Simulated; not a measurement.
# AlN (P6_3mc): Br_N, q = −1

One charge state (−1) of a substitutional impurity in AlN (P6_3mc), run in a cell of 72 host atoms with 1 N taken out and 1 Br put in.

Main program and level: unnamed code; plane-wave PAW DFT, r2SCAN; relaxation and single points of a defect supercell at fixed charge in a uniform background.

## (1) The starting structure

The cell holds 72 atoms: 36 Al, 35 N and 1 Br. Cell: a = 9.320 Å, b = 9.320 Å, c = 9.956 Å, α = 90.0°, β = 90.0°, γ = 120.0°. It derives from AlN (space group P6_3mc). Nearest the centre at fractional (0.556, 0.444, 0.440): Br35 at 0.00 Å, Al26 at 1.89 Å, Al58 at 1.89 Å, Al34 at 1.89 Å, Al33 at 1.90 Å, N28 at 3.07 Å, N32 at 3.07 Å, N60 at 3.07 Å. The cell carries charge −1.

As a file:

```xyz
72
Lattice="9.3196 0.0000 0.0000 -4.6598 8.0710 0.0000 0.0000 0.0000 9.9565" Properties=species:S:1:pos:R:3 pbc="T T T"
Al    1.5533    0.8968    2.4852
Al    0.0000    1.7936    4.9743
N     1.5533    0.8968    4.3848
N     0.0000    1.7936    1.8957
Al    1.5533    0.8968    7.4634
Al    0.0000    1.7936    9.9525
N     1.5533    0.8968    9.3631
N     0.0000    1.7936    6.8739
Al    0.0000    3.5871    2.4852
Al   -1.5533    4.4839    4.9743
N     0.0000    3.5871    4.3848
N    -1.5533    4.4839    1.8957
Al    0.0000    3.5871    7.4634
Al   -1.5533    4.4839    9.9525
N     0.0000    3.5871    9.3631
N    -1.5533    4.4839    6.8739
Al   -1.5533    6.2774    2.4852
Al   -3.1065    7.1742    4.9743
N    -1.5533    6.2774    4.3848
N    -3.1065    7.1742    1.8957
Al   -1.5533    6.2774    7.4634
Al   -3.1065    7.1742    9.9525
N    -1.5533    6.2774    9.3631
N    -3.1065    7.1742    6.8739
Al    4.6598    0.8968    2.4852
Al    3.1065    1.7936    4.9743
N     4.6598    0.8968    4.3848
N     3.1065    1.7936    1.8957
Al    4.6598    0.8968    7.4634
Al    3.1065    1.7936    9.9525
N     4.6598    0.8968    9.3631
N     3.1065    1.7936    6.8739
Al    3.1065    3.5871    2.4852
Al    1.5533    4.4839    4.9743
Br    3.1065    3.5871    4.3848
N     1.5533    4.4839    1.8957
Al    3.1065    3.5871    7.4634
Al    1.5533    4.4839    9.9525
N     3.1065    3.5871    9.3631
N     1.5533    4.4839    6.8739
Al    1.5533    6.2774    2.4852
Al    0.0000    7.1742    4.9743
N     1.5533    6.2774    4.3848
N     0.0000    7.1742    1.8957
Al    1.5533    6.2774    7.4634
Al    0.0000    7.1742    9.9525
N     1.5533    6.2774    9.3631
N     0.0000    7.1742    6.8739
Al    7.7663    0.8968    2.4852
Al    6.2130    1.7936    4.9743
N     7.7663    0.8968    4.3848
N     6.2130    1.7936    1.8957
Al    7.7663    0.8968    7.4634
Al    6.2130    1.7936    9.9525
N     7.7663    0.8968    9.3631
N     6.2130    1.7936    6.8739
Al    6.2130    3.5871    2.4852
Al    4.6598    4.4839    4.9743
N     6.2130    3.5871    4.3848
N     4.6598    4.4839    1.8957
Al    6.2130    3.5871    7.4634
Al    4.6598    4.4839    9.9525
N     6.2130    3.5871    9.3631
N     4.6598    4.4839    6.8739
Al    4.6598    6.2774    2.4852
Al    3.1065    7.1742    4.9743
N     4.6598    6.2774    4.3848
N     3.1065    7.1742    1.8957
Al    4.6598    6.2774    7.4634
Al    3.1065    7.1742    9.9525
N     4.6598    6.2774    9.3631
N     3.1065    7.1742    6.8739
```

Screening for the image-charge correction: ε∞ = (4.49, 4.49, 4.72), ε0 = (8.15, 8.15, 9.65), computed on the host (DFPT, PBEsol, on the r2SCAN cell), and a cell off the functional's own equilibrium shifts the ionic part.

The cell's shortest repeat is 9.3 Å.

Spin is on, and the cell's moment is fixed at 1 μB.

## (2) Geometry, r2SCAN

Random displacements of about 0.05 Å break the site symmetry at the start, so that the relaxation can reach a distorted minimum if there is one. Forces are taken at one point at (¼, ¼, ¼). The cell holds 1 electron more than the neutral one, with a uniform background that keeps it neutral on the whole. The electron count is odd, so at least one spin is unpaired; this run locks the moment at 1 μB.

qm1_M1.relax/input.yaml reads:

```yaml
crystal:
  lattice:
    - [3.10652185, 3.0e-08, 0.0]
    - [-1.55326095, 2.69032682, 0.0]
    - [0.0, 0.0, 4.97823886]
  atoms:
    - { symbol: Al, position: [0.66666667, 0.33333333, 0.49920333] }
    - { symbol: Al, position: [0.33333333, 0.66666667, 0.99920333] }
    - { symbol: "N", position: [0.66666667, 0.33333333, 0.88079667] }
    - { symbol: "N", position: [0.33333333, 0.66666667, 0.38079667] }
  supercell: [3, 3, 2]
  defects: [{ substitution: { at: 34, symbol: Br } }]
total_charge: -1
basis:
  ecutwfc: 500
  xc_grid: 2
hamiltonian:
  xc: r2scan
  pseudopotentials: { kind: paw, paw: { folder: soft_1 } }
kpoints:
  mp_grid: { grid: [1, 1, 1], shift: [0.25, 0.25, 0.25] }
magnetization:
  spin_polarized: true
  initial_magnetization: 1
  spin_locking: { lock_magnetization: hard }
scf:
  occupations: { method: fixed }
  max_iter: 80
output:
  forces: true
  charged_corrections: { epsilon: [4.49, 4.49, 4.72], static_epsilon: [8.15, 8.15, 9.65] }
relax:
  f_tol: 0.02
  max_steps: 80
  random_displacement: { amplitude: 0.05, seed: 6615 }
checkpoint:
  write: "../qm1_M1.relax.run"
  compress: false
  write_wavefunctions: true
  write_every: 100000
```

The run is started by

```sh
dft run input.yaml --threads 4 --pin off --max-ram 7536MiB --backend cpu --events-out ev --progress --plain --runs-dir out
```

Numbers of over 12 decimals in the logs are rounded to 6 here.

Output:

```text
[... repeated set-up lines and file paths are left out, and long positions are rounded to six places ...]
Warning: This run holds its total moment fixed (magnetization.spin_locking.lock_magnetization: hard) and mixes its density by anderson or broyden (scf.mixing.algorithm, typed or taken by auto). [...]
Engine: dft, aarch64-unknown-linux-gnu
Pseudopotentials: kind: paw
Pseudopotential: Al, paw, valence charge 3, recommended cutoff 500 eV (meta_gga), soft_1/Al.paw
Pseudopotential: N, paw, valence charge 5, recommended cutoff 500 eV (meta_gga), soft_1/N.paw
Pseudopotential: Br, paw, valence charge 7, recommended cutoff 500 eV (meta_gga), soft_1/Br.paw
Functional definition: r2SCAN
  parameter k0 = 0.174
  parameter k1 = 0.065
  parameter a1 = 4.9479
  exchange = r2scan_x(k0 = k0, k1 = k1, a1 = a1)
  correlation = r2scan_c
Crystal: 72 atoms, lattice volume = 748.907 Å³
Basis set: ecut = 500 eV, 18913 PW (Γ), exchange–correlation on 144×144×150 points (8 copies of the dense FFT grid, shifted against one another)
Bands: 218, of which v1, the nominal top of the filled ones, is band 146 counted from 1 (145 counted from 0)
Symmetry: 1 space group operations
k-points: 1
Non-local potential: Al, projectors of the file, l = 0: 2, l = 1: 2, l = 2: 1
Non-local potential: N, projectors of the file, l = 0: 2, l = 1: 2, l = 2: 1
Non-local potential: Br, projectors of the file, l = 0: 2, l = 1: 2, l = 2: 2
PAW form: soft (Blöchl's): semilocal exchange-correlation on the pseudo side does not see the compensation charge
PAW frozen core: Al, regenerated for the run's functional (the file was generated under x = pbe(κ = 0.804, μ = 0.219515), c = pbe(β = 0.066725))
PAW frozen core: N, regenerated for the run's functional (the file was generated under x = pbe(κ = 0.804, μ = 0.219515), c = pbe(β = 0.066725))
PAW frozen core: Br, regenerated for the run's functional (the file was generated under x = pbe(κ = 0.804, μ = 0.219515), c = pbe(β = 0.066725))
PAW one-centre angular grid: Al, 302 points (default); XC on 160 Gauss nodes
PAW one-centre angular grid: N, 302 points (default); XC on 160 Gauss nodes
PAW one-centre angular grid: Br, 302 points (default); XC on 160 Gauss nodes
Initial density: superposition of atomic densities (chi_scale 0.1, normalization cell, long waves kept (reshape's long-wave potential 0.03 eV rms))
Starting moments: Σ|m| = 1 μB on 72 of 72 sites
Initial wavefunctions: pseudopotential atomic-orbital guess
Functional: x = r2scan, c = r2scan; τ floored in thin density (d = 2e-4 eV/Å³)
SCF iter   1: F=—  HF=-35834.638485 eV  |F-HF|=—  |Δ(HF+E_count)|=         —  Δρ=6.65e-2 (↑6.54e-2 ↓6.65e-2)  dr2=1.67e2  dr2_τ=4.78e0  dr2_m=2.69e-2  M=1.000 μB ∫|m|=1.002 μB  β_m=1.20  ethr=3.10e-3  ⟨swp⟩=4.0  Hψ=1494  notcnv=0  defer=134
preconditioner: auto → Resta (q_TF=auto, 2.331 Å⁻¹)  ε∞=3.3  [insulator: Δε(μ)=0.161 eV  Ē_g=15.180 eV  n_scr=156 (ndim 8)  ℏωp=23.1 eV  f_vac=0.000  ε∞_Penn≈3.3]
spin=Collinear: Resta preconditioning applied to the charge; magnetization (m = ρ↑ − ρ↓) channel mixes plain (no charge-response kernel on spin).
SCF iter   2: F=—  HF=-35803.340974 eV  |F-HF|=—  |Δ(HF+E_count)|=    3.13e1  Δρ=3.36e-2 (↑3.36e-2 ↓3.35e-2)  dr2=4.14e1  dr2_τ=3.90e-1  dr2_m=6.49e-3  M=1.000 μB ∫|m|=1.180 μB  β_m=1.20  ethr=3.10e-3  ⟨swp⟩=3.0  Hψ=759  notcnv=0  defer=137  κ⁻¹=1.0e0(r=1)
SCF iter   3: F=—  HF=-35799.605468 eV  |F-HF|=—  |Δ(HF+E_count)|=    3.74e0  Δρ=1.81e-2 (↑1.80e-2 ↓1.81e-2)  dr2=7.18e0  dr2_τ=5.90e-2  dr2_m=1.12e-3  M=1.000 μB ∫|m|=1.430 μB  β_m=1.20  ethr=3.10e-3  ⟨swp⟩=2.0  Hψ=738  notcnv=0  defer=136  κ⁻¹=8.4e-2(r=2)
SCF iter   4: F=—  HF=-35800.343390 eV  |F-HF|=—  |Δ(HF+E_count)|=   7.38e-1  Δρ=1.16e-2 (↑1.16e-2 ↓1.16e-2)  dr2=2.03e0  dr2_τ=2.94e-2  dr2_m=3.28e-4  M=1.000 μB ∫|m|=1.532 μB  β_m=1.20  ethr=2.47e-3  ⟨swp⟩=3.0  Hψ=638  notcnv=0  defer=138  κ⁻¹=5.3e-3(r=3)
SCF iter   5: F=—  HF=-35800.512981 eV  |F-HF|=—  |Δ(HF+E_count)|=   1.70e-1  Δρ=1.43e-3 (↑1.43e-3 ↓1.42e-3)  dr2=4.36e-2  dr2_τ=9.52e-4  dr2_m=3.15e-4  M=1.000 μB ∫|m|=1.581 μB  β_m=1.20  ethr=6.98e-4  ⟨swp⟩=3.0  Hψ=419  notcnv=0  defer=141  κ⁻¹=2.5e-4(r=4)
SCF iter   6: F=—  HF=-35800.520107 eV  |F-HF|=—  |Δ(HF+E_count)|=   7.13e-3  Δρ=8.42e-4 (↑8.42e-4 ↓8.37e-4)  dr2=1.33e-2  dr2_τ=2.01e-4  dr2_m=5.77e-5  M=1.000 μB ∫|m|=1.545 μB  β_m=1.20  ethr=1.50e-5  ⟨swp⟩=2.5  Hψ=748  notcnv=0  defer=141  κ⁻¹=6.7e-5(r=5)
SCF iter   7: F=—  HF=-35800.521874 eV  |F-HF|=—  |Δ(HF+E_count)|=   1.77e-3  Δρ=4.08e-4 (↑3.81e-4 ↓4.08e-4)  dr2=2.70e-3  dr2_τ=4.08e-5  dr2_m=3.07e-5  M=1.000 μB ∫|m|=1.509 μB  β_m=1.20  ethr=4.58e-6  ⟨swp⟩=3.5  Hψ=604  notcnv=0  defer=141  κ⁻¹=9.7e-6(r=6)
SCF iter   8: F=—  HF=-35800.522350 eV  |F-HF|=—  |Δ(HF+E_count)|=   4.76e-4  Δρ=1.92e-4 (↑1.53e-4 ↓1.92e-4)  dr2=9.87e-4  dr2_τ=4.33e-6  dr2_m=2.62e-5  M=1.000 μB ∫|m|=1.487 μB  β_m=1.20  ethr=9.27e-7  ⟨swp⟩=3.0  Hψ=733  notcnv=0  defer=141  κ⁻¹=2.8e-6(r=7)
SCF iter   9: F=—  HF=-35800.523014 eV  |F-HF|=—  |Δ(HF+E_count)|=   6.65e-4  Δρ=1.78e-4 (↑9.21e-5 ↓1.78e-4)  dr2=6.72e-4  dr2_τ=1.44e-6  dr2_m=3.70e-5  M=1.000 μB ∫|m|=1.470 μB  β_m=1.20  ethr=3.39e-7  ⟨swp⟩=3.0  Hψ=813  notcnv=0  defer=141  κ⁻¹=4.3e-7(r=8)
SCF iter  10: F=—  HF=-35800.523320 eV  |F-HF|=—  |Δ(HF+E_count)|=   3.06e-4  Δρ=1.93e-4 (↑9.35e-5 ↓1.93e-4)  dr2=7.77e-4  dr2_τ=1.47e-6  dr2_m=4.48e-5  M=1.000 μB ∫|m|=1.462 μB  β_m=1.20  ethr=2.31e-7  ⟨swp⟩=3.0  Hψ=593  notcnv=0  defer=141  κ⁻¹=2.7e-7(r=8)
SCF iter  11: F=—  HF=-35800.521882 eV  |F-HF|=—  |Δ(HF+E_count)|=   1.44e-3  Δρ=1.30e-4 (↑7.74e-5 ↓1.30e-4)  dr2=3.21e-4  dr2_τ=1.68e-6  dr2_m=1.94e-5  M=1.000 μB ∫|m|=1.519 μB  β_m=1.20  ethr=2.31e-7  ⟨swp⟩=4.5  Hψ=894  notcnv=0  defer=141  κ⁻¹=4.7e-7(r=8)
SCF iter  12: F=—  HF=-35800.521073 eV  |F-HF|=—  |Δ(HF+E_count)|=   8.09e-4  Δρ=1.31e-4 (↑6.30e-5 ↓1.31e-4)  dr2=3.02e-4  dr2_τ=1.56e-6  dr2_m=2.38e-5  M=1.000 μB ∫|m|=1.575 μB  β_m=1.20  ethr=1.10e-7  ⟨swp⟩=4.0  Hψ=960  notcnv=0  defer=141  κ⁻¹=7.2e-7(r=8)
SCF iter  13: F=—  HF=-35800.521230 eV  |F-HF|=—  |Δ(HF+E_count)|=   1.57e-4  Δρ=1.27e-4 (↑6.25e-5 ↓1.27e-4)  dr2=2.78e-4  dr2_τ=1.53e-6  dr2_m=2.19e-5  M=1.000 μB ∫|m|=1.563 μB  β_m=1.20  ethr=1.04e-7  ⟨swp⟩=3.0  Hψ=662  notcnv=0  defer=141  κ⁻¹=1.9e-5(r=8)
SCF iter  14: F=—  HF=-35800.522656 eV  |F-HF|=—  |Δ(HF+E_count)|=   1.43e-3  Δρ=1.56e-4 (↑5.51e-5 ↓1.56e-4)  dr2=4.24e-4  dr2_τ=1.62e-6  dr2_m=4.12e-5  M=1.000 μB ∫|m|=1.495 μB  β_m=1.20  ethr=9.57e-8  ⟨swp⟩=5.0  Hψ=1110  notcnv=0  defer=141  κ⁻¹=9.5e-2(r=7)
[...]
SCF iter   3: F=—  HF=-35812.695036 eV  |F-HF|=—  |Δ(HF+E_count)|=   3.32e-5  Δρ=6.79e-5 (↑6.79e-5 ↓6.43e-5)  dr2=1.75e-4  dr2_τ=3.72e-7  dr2_m=7.11e-7  M=1.000 μB ∫|m|=1.422 μB  β_m=1.20  ethr=1.47e-7  ⟨swp⟩=2.0  Hψ=598  notcnv=0  defer=132  κ⁻¹=1.9e-1(r=2)
SCF iter   4: F=—  HF=-35812.695030 eV  |F-HF|=—  |Δ(HF+E_count)|=   5.82e-6  Δρ=3.30e-5 (↑1.99e-5 ↓3.30e-5)  dr2=2.09e-5  dr2_τ=1.05e-7  dr2_m=9.85e-7  M=1.000 μB ∫|m|=1.417 μB  β_m=1.20  ethr=6.03e-8  ⟨swp⟩=2.5  Hψ=598  notcnv=0  defer=132  κ⁻¹=2.2e-2(r=3)
SCF iter   5: F=—  HF=-35812.694518 eV  |F-HF|=—  |Δ(HF+E_count)|=   5.12e-4  Δρ=1.08e-5 (↑1.08e-5 ↓1.03e-5)  dr2=3.45e-6  dr2_τ=1.63e-8  dr2_m=4.69e-8  M=1.000 μB ∫|m|=1.418 μB  β_m=1.20  ethr=7.18e-9  ⟨swp⟩=3.0  Hψ=598  notcnv=0  defer=132  κ⁻¹=1.7e-3(r=4)
SCF iter   6: F=—  HF=-35812.694519 eV  |F-HF|=—  |Δ(HF+E_count)|=   9.43e-7  Δρ=4.60e-6 (↑4.41e-6 ↓4.60e-6)  dr2=4.97e-7  dr2_τ=3.45e-9  dr2_m=1.89e-8  M=1.000 μB ∫|m|=1.418 μB  β_m=1.20  ethr=1.19e-9  ⟨swp⟩=2.0  Hψ=595  notcnv=0  defer=132  κ⁻¹=6.0e-4(r=5)
SCF iter   7: F=—  HF=-35812.694519 eV  |F-HF|=—  |Δ(HF+E_count)|=   3.03e-7  Δρ=2.14e-6 (↑2.14e-6 ↓2.06e-6)  dr2=1.03e-7  dr2_τ=7.01e-10  dr2_m=3.53e-9  M=1.000 μB ∫|m|=1.419 μB  β_m=1.20  ethr=1.71e-10  ⟨swp⟩=3.0  Hψ=597  notcnv=0  defer=132  κ⁻¹=1.9e-4(r=6)
SCF iter   8: F=-35812.694519 eV  HF=-35812.694519 eV  |F-HF|=1.15e-8  |Δ(HF+E_count)|=   5.69e-8  Δρ=1.07e-6 (↑1.07e-6 ↓1.02e-6)  dr2=2.67e-8  dr2_τ=1.70e-10  dr2_m=2.08e-10  M=1.000 μB ∫|m|=1.419 μB  ethr=3.44e-11  ⟨swp⟩=4.0  Hψ=1137  notcnv=0
SCF 15 converged in 8 iterations: F = -35812.694519 eV  dr2 = 2.67e-8
relax step  15: F+E_penalty+E_count = -35812.69451937 eV  Δ(F+E_penalty+E_count) = -3.346e-4 eV  max|allowed force component| = 1.197e-2 eV/Å  Δτ_max = 0.0057 Å  (8 SCF iters, accepted)
NSCF: frozen V_eff on 1 k-points
the band table was solved once a step of the walk had ended and its energy, with any forces and stress, was formed, with the checks that follow a solve (2395 applications of the Hamiltonian). They found nothing against the state; [...]
iter 1 solved again at ethr=9.16e-12 eV; its pass at ethr=3.10e-3 eV (dr2=2.67e-8 eV) is discarded
SCF iter   1: F=—  HF=-35812.694519 eV  |F-HF|=—  |Δ(HF+E_count)|=         —  Δρ=1.07e-6 (↑1.07e-6 ↓1.02e-6)  dr2=2.67e-8  dr2_τ=1.70e-10  dr2_m=2.08e-10  M=1.000 μB ∫|m|=1.419 μB  β_m=1.20  ethr=9.16e-12  ⟨swp⟩=1.0  Hψ=1212  notcnv=0
SCF iter   2: F=-35812.694519 eV  HF=-35812.694519 eV  |F-HF|=7.93e-9  |Δ(HF+E_count)|=   6.99e-9  Δρ=7.83e-7 (↑7.83e-7 ↓7.75e-7)  dr2=1.51e-8  dr2_τ=8.21e-11  dr2_m=2.69e-11  M=1.000 μB ∫|m|=1.419 μB  ethr=9.16e-12  ⟨swp⟩=3.0  Hψ=738  notcnv=0
SCF 16 converged in 2 iterations: F = -35812.694519 eV  dr2 = 1.51e-8
NSCF: frozen V_eff on 1 k-points
the band table was solved once a step of the walk had ended and its energy, with any forces and stress, was formed, with the checks that follow a solve (1550 applications of the Hamiltonian). They found nothing against the state; [...]
SCF converged after 2 iterations
Stability not checked: this state was not tested for a lower state beside it, because the mixer in use, unlike msr1, does not test its closes by its own steps (another_mixer; see scf.mixing.algorithm and scf.lower_state_search)
Magnetization: 1.0000 μB (146.0000 up, 145.0000 down)
Absolute magnetization: 1.4271 μB (∫|ρ↑−ρ↓|, with the PAW one-centre terms)
Spin contamination: 0.0964 ħ² per cell (⟨S²⟩ above its minimum at these occupations)
Per-site moments (μB) at R_I (Å): [(-3.173834062400343e-5, 0.778159), (5.8410722995314635e-6, 0.782284), (-0.00360542, 0.782192), [... 69 left out ...]
Free energy (F): -35812.694519 eV
Harris-Foulkes:  -35812.694519 eV  (|F-HF|=7.93e-9)
Internal energy: -35812.694519 eV  (E = F + TS)
E sigma→0 (E₀):  -35812.694519 eV
Fermi energy:    11.187946 (↑ 11.187946, ↓ 10.284655) eV
--- Per-component energies (eV) ---
  E_band       = 482.041928
  E_kinetic    = 5724.641508
  E_local      = -7482.183114  (includes V_loc(G=0)·N_el)
  E_nonlocal   = 1594.399757
  E_hartree    = 2797.863137
  E_xc         = -3610.663301
  E_vxc        = -4306.665695  (∫ρ·V_xc dr)
  E_paw        = -23988.844588  (= ΣΔE_a)
  E_vpaw       = -872.116348  (= ΣTr[D̂ρ^β])
  E_aug_tail   = 0.000322  (compensation charges beyond the density's cutoff)
  E_vtau       = 228.239227  (kinetic-family band-sum trace: ∫τ·v_τ [+ j·A + Jᵃ·Aᵃ] dr)
  E_ewald      = -10844.551388
  E_core_change = -3.356853  (= ΣΔE_core)
  E_smearing   = -0.000000  (= −TS)
  E_closure    = 0.000000  (closes the sum)
  E_deformation_potential = -17.464374  (in the stress; not in F)
  Σ components = -35812.694519   (vs F -35812.694519, Δ=0.00e0)
--- Forces (eV/Å), atoms counted from 1 ---
  atom   1  Al    -0.00016210    -0.00249620     0.00010486
  atom   2  Al     0.00279369     0.00343751    -0.00095045
  [... 23 atoms left out ...]
  atom  26  Al    -0.00679267    -0.00241327     0.00162152
  [... 1 atom left out ...]
  atom  28  N     -0.00059113    -0.00176860    -0.00391988
  [... 3 atoms left out ...]
  atom  32  N      0.00666079    -0.00274183     0.00298725
  atom  33  Al    -0.00304413    -0.00293995     0.00131356
  atom  34  Al     0.01184879     0.00118465     0.00150488
  atom  35  Br    -0.00851983    -0.00153502     0.00671544
  [... 4 atoms left out ...]
  atom  40  N      0.00014080    -0.00162667    -0.00410574
  [... 17 atoms left out ...]
  atom  58  Al    -0.00954067     0.00964319    -0.00052694
  [... 1 atom left out ...]
  atom  60  N      0.00399147     0.00045105    -0.00408103
  [... 3 atoms left out ...]
  atom  64  N      0.00421093    -0.00424182     0.00229196
  [... 8 atoms left out ...]
  max |Σ_I F_I| component: 3.37e-2 eV/Å
--- Charged-cell corrections in eV (Makov–Payne, q = -1.000 e, ε = [8.150, 8.150, 9.650]) ---
  F (periodic)     = -35812.694519  (uncorrected; the corrections below are reported, never added to it)
  E_corr1          = +0.262777  (monopole, q²α_M/2ε̄L, of the cell on which ε is isotropic)
  F Makov-Payne    = -35812.431742  (F + E_corr1; no measured alignment; for a localised charge, not one spread in a band: unchecked)
  no potential alignment in this run, which stands beside a crystal: run the host's input off dft write-host-input, and read the two finished runs by dft place-levels (neither reads a slab, a wire or a sheet, whose cell leaves a vacuum)
--- Band table (eV) ---
  k-point 0 ↑: bands = ["-9.3533", "-8.6028", "-8.3292", "-8.2972", [... 210 left out ...] "18.0827", "18.2225", "18.2543", "18.3282"]
  k-point 0 ↓: bands = ["-9.2916", "-8.5911", "-8.3204", "-8.2886", [... 210 left out ...] "18.1172", "18.2579", "18.2941", "18.3587"]
--- Relaxed structure (15 steps of the walk, 13 accepted, 0 SCFs on fresh bases) ---
  F+E_penalty+E_count = -35812.69451937 eV   max|allowed force component| = 1.197e-2 eV/Å
  atoms:
    - { symbol: Al, position: [0.228903, 0.114047, 0.250657] }
    - { symbol: Al, position: [0.115501, 0.224746, 0.500596] }
    [... 23 atoms left out ...]
    - { symbol: Al, position: [0.449109, 0.217865, 0.526416] }
    [... 1 atom left out ...]
    - { symbol: N, position: [0.438338, 0.208523, 0.167090] }
    [... 3 atoms left out ...]
    - { symbol: N, position: [0.435202, 0.205054, 0.718835] }
    - { symbol: Al, position: [0.556031, 0.444907, 0.148143] }
    - { symbol: Al, position: [0.454613, 0.567973, 0.525297] }
    - { symbol: Br, position: [0.555511, 0.444926, 0.369884] }
    [... 4 atoms left out ...]
    - { symbol: N, position: [0.436329, 0.561043, 0.716405] }
    [... 17 atoms left out ...]
    - { symbol: Al, position: [0.775025, 0.558942, 0.525900] }
    [... 1 atom left out ...]
    - { symbol: N, position: [0.792296, 0.562416, 0.168115] }
    [... 3 atoms left out ...]
    - { symbol: N, position: [0.793393, 0.562642, 0.717478] }
    [... 8 atoms left out ...]
```

Elapsed: 8 min, on 4 threads of Arm Neoverse V2, shared host; peak memory 2.6 GiB; 31 min of CPU time.

The steps of the relaxation:

```tsv
step	energy less that of the first step (eV)	largest force component (eV/Å)
1	0.0000	12.9279
2	-6.7137	4.4389
3	-9.2762	1.1814
4	-9.9192	0.8580
5	-10.2158	1.1955
6	-10.5464	0.7052
7	-11.6146	1.1842
8	-11.2965	1.8008
9	-11.9705	0.4899
10	-12.0361	0.1898
11	-12.0512	0.1262
12	-12.0075	0.5062
13	-12.0577	0.0300
14	-12.0581	0.0220
15	-12.0585	0.0120
```

Relaxation steps 8, 12 were tried and not accepted.

The atoms that moved most (Å, from the sites as typed, ahead of the random displacement, the mean shift of all atoms taken out):

```tsv
atom	dx	dy	dz	length
Al33	-0.002	0.000	-1.007	1.007
Br35	-0.007	0.000	-0.699	0.699
N32	-0.011	-0.143	0.286	0.320
N64	0.108	0.053	0.273	0.298
N40	-0.106	0.040	0.262	0.285
Al37	0.010	-0.008	-0.284	0.284
Al26	0.059	-0.039	0.270	0.279
Al34	0.032	0.096	0.259	0.278
```

The largest force component ends at 0.0120 eV/Å, within the tolerance of 0.02 eV/Å. The energy fell by 12.06 eV, counted from the randomly displaced start.

Neighbours of Br35 at the end:

```tsv
atom	distance (Å)
Al33	2.208
Al58	2.357
Al34	2.382
Al26	2.407
N36	2.770
N60	2.773
N28	2.778
N11	3.137
N3	3.140
N59	3.166
N27	3.186
N67	3.192
```

(Part 1 of 2 ends here.)

[Logs are printed without paths, hosts, clocks, repeated set-up lines and the standing remarks that a program may print on its own settings, such as how far it seeks lower states.]

[Hosts, paths, dates, database ids (printed as entryN), source tags and the programs' standing remarks are cut or masked in the printed files.]

[A defect's name tells the site on which it was built; relaxed atoms can leave that site.]

[For some hosts the program warned that the k-mesh of the response run may be too coarse for force constants and the static dielectric constant; such warnings are not shown here.]
